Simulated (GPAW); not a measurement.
Consider LiPd (P-6m2).

```
Pd Li
1.0
     2.76730    0.00000    0.00000
    -1.38365    2.39655    0.00000
     0.00000    0.00000    4.13060
Pd Li
1 1
Cartesian
  0.0000 1.5977 2.0653
  0.0000 0.0000 0.0000
```

Absorber: atom 2, with 6 Pd at 2.61 Å and 6 Li at 2.77 Å (anticuboctahedral, as in hcp, site symmetry -6m2). Method: GPAW, LDA, excited-electron core hole (neutral cell), 16-atom cell with 6.3 Å between holes, 4×4×4 k points, dipole transitions, Gaussian full width 0.9 eV up to 4 eV, rising linearly to 3.5 eV at 25 eV.

**Question.** Where do the maxima of the Li K edge fall?

Main maxima up to 24 eV above the zero (height): 1.2 eV (1.34), 3.9 eV (0.80), 10.6 eV (1.68) and 18.6 eV (0.66). A K edge sees empty p states on the absorber. The total-energy difference is 56.31 eV. One term is added: -3.34 eV, since the hole is spin-paired here and a spin-polarised one costs that much less in the free atom (computed apart). The photon energy is then 52.97 eV. The tabulated edge of the element is 54.7 eV. The functional leaves an error in such absolute values: in the free atom LDA prices this hole 1.0 eV below PBE (computed apart), and PBE is itself good to a few eV.

The Li K spectrum (energy from the lowest empty level; intensity scaled to a mean of 1 over the first 20 eV; polarised curves are means over the symmetry-equivalent atoms):

| E (eV) | isotropic | ε ⊥ c | ε ∥ c |
| --- | --- | --- | --- |
| -2.0 | 0.00 | 0.00 | 0.00 |
| -1.4 | 0.00 | 0.00 | 0.00 |
| -0.8 | 0.02 | 0.02 | 0.01 |
| -0.2 | 0.28 | 0.34 | 0.16 |
| 0.4 | 0.96 | 1.17 | 0.52 |
| 1.0 | 1.32 | 1.63 | 0.71 |
| 1.6 | 1.30 | 1.48 | 0.94 |
| 2.2 | 1.05 | 1.05 | 1.05 |
| 2.8 | 0.70 | 0.63 | 0.85 |
| 3.4 | 0.68 | 0.64 | 0.75 |
| 4.0 | 0.79 | 0.83 | 0.72 |
| 4.6 | 0.56 | 0.62 | 0.43 |
| 5.2 | 0.66 | 0.76 | 0.46 |
| 5.8 | 1.08 | 1.19 | 0.86 |
| 6.4 | 1.31 | 1.39 | 1.14 |
| 7.0 | 1.32 | 1.34 | 1.26 |
| 7.6 | 1.31 | 1.33 | 1.28 |
| 8.2 | 1.34 | 1.33 | 1.36 |
| 8.8 | 1.39 | 1.30 | 1.58 |
| 9.4 | 1.51 | 1.37 | 1.79 |
| 10.0 | 1.61 | 1.54 | 1.76 |
| 10.6 | 1.68 | 1.69 | 1.64 |
| 11.2 | 1.60 | 1.62 | 1.54 |
| 11.8 | 1.34 | 1.29 | 1.46 |
| 12.4 | 1.07 | 0.93 | 1.35 |
| 13.0 | 0.90 | 0.75 | 1.20 |
| 13.6 | 0.83 | 0.73 | 1.02 |
| 14.2 | 0.81 | 0.78 | 0.87 |
| 14.8 | 0.79 | 0.79 | 0.78 |
| 15.4 | 0.73 | 0.72 | 0.75 |
| 16.0 | 0.66 | 0.63 | 0.71 |
| 16.6 | 0.62 | 0.61 | 0.63 |
| 17.2 | 0.62 | 0.65 | 0.55 |
| 17.8 | 0.64 | 0.71 | 0.49 |
| 18.4 | 0.65 | 0.74 | 0.47 |
| 19.0 | 0.65 | 0.74 | 0.48 |
| 19.6 | 0.63 | 0.70 | 0.49 |
| 20.2 | 0.60 | 0.65 | 0.49 |
| 20.8 | 0.56 | 0.60 | 0.47 |
| 21.4 | 0.52 | 0.56 | 0.45 |
| 22.0 | 0.49 | 0.53 | 0.43 |
| 22.6 | 0.47 | 0.50 | 0.42 |
| 23.2 | 0.46 | 0.48 | 0.42 |
| 23.8 | 0.45 | 0.46 | 0.43 |
| 24.4 | 0.46 | 0.45 | 0.47 |
| 25.0 | 0.47 | 0.44 | 0.52 |
| 25.6 | 0.48 | 0.44 | 0.58 |
| 26.2 | 0.50 | 0.44 | 0.62 |
| 26.8 | 0.51 | 0.44 | 0.64 |
| 27.4 | 0.52 | 0.45 | 0.65 |
| 28.0 | 0.53 | 0.47 | 0.65 |
| 28.6 | 0.54 | 0.49 | 0.65 |
| 29.2 | 0.57 | 0.52 | 0.66 |
| 29.8 | 0.59 | 0.55 | 0.68 |
| 30.4 | 0.62 | 0.58 | 0.70 |
| 31.0 | 0.63 | 0.60 | 0.69 |
| 31.6 | 0.63 | 0.62 | 0.66 |

The holes are only 6.3 Å apart, so the shape is probably not converged with cell size; no larger cell was run here. The mesh is coarse (0.29 Å⁻¹ between points), so small maxima may be mesh ripples. The structure is a published determination, not relaxed.

Measured cost of the runs behind these results (GPAW, LDA, LiPd, cutoff 500 eV), all on 4 MPI ranks of Intel Xeon Platinum 8488C (Sapphire Rapids), shared host:

| run | atoms | k-mesh | spectrum's k-mesh | empty bands | core hole | wall time |
| --- | --- | --- | --- | --- | --- | --- |
| SCF | 2 | 10×10×6 | – | – | – | 13 s |
| core-level spectrum | 16 | 4×4×4 | 4×4×4 | 173 | XCH | 4 min |

[Banner, clock and machine lines of the logs are left out without a mark of their own.]

[Logs are printed without paths, hosts, clocks, repeated set-up lines and the standing remarks that a program may print on its own settings, such as how far it seeks lower states.]

[Hosts, paths, dates, database ids (printed as entryN), source tags and the programs' standing remarks are cut or masked in the printed files.]

[Lists of maxima count a maximum above −3 eV only where it reaches 4 % of the highest in the window and stands out from its surroundings by 2 % of it (1.5 % where it reaches 55 %); shoulders and weaker maxima are passed over, and of the rest the first, up to two pre-edge ones and the few strongest are named.]
